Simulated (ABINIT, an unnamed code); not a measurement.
# Excitons of BN (Qingsongite) on ever denser meshes, part 2 of 2

Aim: follow the lowest exciton of BN (Qingsongite) as the mesh is refined.

ABINIT 10.8.3 and the unnamed code; PBE and many-body steps on it, plane waves. Known limits of the many-body steps: not at the basis limit; bindings not settled in the k mesh.

So far. Step 13 (Empty states on the mesh, 14×14×14 mesh, 18 bands): On this mesh the gap is 4.561 eV.

**14. Denser, shifted k mesh (14×14×14)**

This step: Bethe-Salpeter equation on PBE with a scissors shift, plane waves, norm-conserving pseudopotentials.

The input, run.abi:

```
acell 3*1.0 Angstrom
rprim 
  -0.000000000000 1.807500000000 1.807500000000
  1.807500000000 0.000000000000 1.807500000000
  1.807500000000 1.807500000000 -0.000000000000
ntypat 2
znucl 5 7
natom 2
typat 1 2
xred 
  0.000000000000 0.000000000000 0.000000000000
  0.250000000000 0.250000000000 0.250000000000
pp_dirpath "pseudos"
pseudos "B.upf, N.upf"
ecut 36
ngkpt 14 14 14
nshiftk 1
shiftk 0.11 0.21 0.31
kptopt 3
chksymbreak 0
istwfk *1
occopt 1
irdwfk 1
optdriver 99
bs_calctype 1
mbpt_sciss 1.473 eV
bs_loband 3
nband 6
bs_exchange_term 1
bs_coulomb_term 21
bs_coupling 0
bs_algorithm 2
bs_freq_mesh 0 16 0.1 eV
zcut 0.15 eV
ecuteps 3
ecutwfn 18
inclvkb 2
mdf_epsinf 4.61
irdden 1
bs_haydock_niter 300
bs_haydock_tol -0.02 0
indata_prefix "in"
outdata_prefix "out"
tmpdata_prefix "tmp"
```

Launch:

```sh
> OMP_NUM_THREADS=1 mpirun -n 4 abinit run.abi > log
```

Numbers from this step:

| Property | Result |
| --- | --- |
| direct gap of the transition levels | 10.35 eV |
| transitions in the window | 10976 |
| Coulomb term of one mesh cell | 0.2785 eV |

Mean over the three Cartesian directions of q; broadening 0.15 eV; transition window only. Limits: finite bands, cutoff and mesh; exciton not shown settled in the k mesh. ε₂ against photon energy; read off at these points:

```tsv
photon energy (eV)	BSE	no electron-hole interaction	Kohn-Sham, no shift
0.00	0	0	0
0.50	0.0031	0.002	0.0029
1.00	0.00633	0.004	0.0058
1.50	0.0097	0.00613	0.0089
2.00	0.0133	0.00837	0.0122
2.50	0.0173	0.0107	0.0158
3.00	0.0217	0.0133	0.0198
3.50	0.0268	0.0162	0.0244
4.00	0.0329	0.0195	0.0299
4.50	0.0401	0.0232	0.0364
5.00	0.0489	0.0276	0.0444
5.50	0.0601	0.0329	0.0545
6.00	0.0747	0.0392	0.0678
6.50	0.0944	0.0471	0.0859
7.00	0.122	0.0572	0.112
7.50	0.163	0.0705	0.153
8.00	0.229	0.0889	0.227
8.50	0.347	0.116	0.409
9.00	0.601	0.158	1.55
9.50	1.40	0.234	3.58
10.00	9.17	0.429	6.52
10.50	20.8	1.67	7.37
11.00	11.2	3.73	8.44
11.50	11.8	6.60	10.6
12.00	12.1	7.42	13.7
12.10	11.9	7.59	13.8
12.50	9.40	8.52	11.2
13.00	5.17	10.8	7.02
13.50	3.33	13.8	5.02
13.60	3.09	13.8	4.46
14.00	2.37	10.9	3.57
14.50	2.12	6.92	4.67
15.00	2.06	4.86	4.39
15.30	3.61	3.75	3.79
15.50	2.92	3.59	3.18
```

**15. Screening cutoff above the file's**

run.abi: that of step 14 with these lines changed.

```diff
@@ -15,6 +15,6 @@
 ecut 36
-ngkpt 14 14 14
+ngkpt 8 8 8
 nshiftk 1
-shiftk 0.11 0.21 0.31
-kptopt 3
+shiftk 0 0 0
+kptopt 1
 chksymbreak 0
@@ -29,14 +29,11 @@
 bs_exchange_term 1
-bs_coulomb_term 21
+bs_coulomb_term 11
 bs_coupling 0
-bs_algorithm 2
-bs_freq_mesh 0 16 0.1 eV
+bs_algorithm 1
+bs_freq_mesh 0 13 0.1 eV
 zcut 0.15 eV
-ecuteps 3
+ecuteps 26.4
 ecutwfn 18
 inclvkb 2
-mdf_epsinf 4.61
-irdden 1
-bs_haydock_niter 300
-bs_haydock_tol -0.02 0
+irdscr 1
 indata_prefix "in"
```

The run ended normally, though the input holds a fault or crude settings.

The fault put into this input: screening cutoff above the file's.

**16. The runs together**

```tsv
run	mesh	transitions	broadening (eV)	direct gap (eV)	lowest state (eV)	binding (eV)	mesh cell's term (eV)	tallest peak (eV)	height
excitons	8×8×8	2048	0.15	10.351	9.799	0.552	0.521	10.20	16.1
triplet (no exchange term)	8×8×8	2048	0.15	10.351	9.793	0.558	0.521	-	-
beyond Tamm-Dancoff	8×8×8	2048	0.15	10.351	9.800	0.551	0.521	10.20	16.0
RPA with local fields (no direct term)	8×8×8	2048	0.15	10.351	-	-	-	13.30	14.1
model screening	8×8×8	2048	0.15	10.351	-	-	0.487	10.30	14.9
denser, shifted k mesh (12×12×12)	12×12×12	6912	0.15	10.352	-	-	0.325	10.50	20.6
denser, shifted k mesh (14×14×14)	14×14×14	10976	0.15	10.352	-	-	0.278	10.50	20.8
```

**17. Results**

| Property | Result |
| --- | --- |
| excitons | lowest state 9.799 eV (not settled in the k mesh) |
| triplet (no exchange term) | lowest state 9.793 eV (not settled in the k mesh) |
| beyond Tamm-Dancoff | lowest state 9.800 eV (not settled in the k mesh) |
| RPA with local fields (no direct term) | tallest peak 13.3 eV |
| model screening | tallest peak 10.3 eV |
| denser, shifted k mesh (12×12×12) | tallest peak 10.5 eV |
| denser, shifted k mesh (14×14×14) | tallest peak 10.5 eV |

**Reading.** On the 8×8×8 mesh the lowest exciton lies at 9.799 eV, 0.552 eV below the direct gap; one cell of the mesh carries a screened Coulomb term of 0.52 eV, so this binding is not shown settled. The rigid shift leaves the direct gap −0.58 eV from the G0W0 value, so all exciton energies with it are off by about as much; bindings are little touched. Triplet (no exchange term), against «excitons (8×8×8)»: the lowest state moves by −0.006 eV (keys changed: bs_exchange_term and bs_freq_mesh). Triplets are dark. Beyond Tamm-Dancoff, against «excitons (8×8×8)»: the lowest state stays within 0.01 eV (keys changed: bs_coupling and bs_freq_mesh). RPA with local fields (no direct term), against «excitons (8×8×8)»: the tallest peak goes from 10.20 eV to 13.30 eV (keys changed: bs_coulomb_term, bs_algorithm, bs_haydock_niter and bs_haydock_tol). Model screening, against «excitons (8×8×8)»: the tallest peak goes from 10.20 eV to 10.30 eV (keys changed: bs_coulomb_term, bs_algorithm, irdscr, mdf_epsinf, irdden, bs_haydock_niter and bs_haydock_tol). Denser, shifted k mesh (12×12×12), against «model screening (8×8×8)»: the tallest peak goes from 10.30 eV to 10.50 eV (keys changed: ngkpt, shiftk, kptopt and ecuteps). Denser, shifted k mesh (14×14×14), against «denser, shifted k mesh (12×12×12)»: the tallest peak stays (keys changed: ngkpt). For «beyond Tamm-Dancoff» the program prints the energy to 0.01 eV alone, so further digits and smaller shifts mean nothing. A rigid shift treats all transitions alike. In the G0W0 table the openings from the upper filled bands to the empty bands at the same k run from +1.96 to +2.08 eV (median +2.05), where the shift is +1.47 eV, so peaks stand off by such differences. Lines within a few meV of each other can be one level split by numerical noise, or distinct levels. Screening is static and electronic alone, and only transitions inside the band window count.

[Paths, hosts, dates, memory and timing lines, banners, echoed tables and standing remarks are left out of the program output.]

[Logs are printed without paths, hosts, clocks, repeated set-up lines and the standing remarks that a program may print on its own settings, such as how far it seeks lower states.]

[Runs of the session that timed out or met a known fault of the program may be left out.]

[Hosts, paths, dates, database ids (printed as entryN), source tags and the programs' standing remarks are cut or masked in the printed files.]

[G0W0 gaps are taken among the corrected bands and points alone; a level outside them can change the order at an edge.]

[Where the unnamed code stands beside ABINIT at settings called matched, ABINIT's density can come from a denser mesh and the files from another edition; pairs whose starting gaps differed by over 0.03 eV were left out, so agreement reads better than it is.]
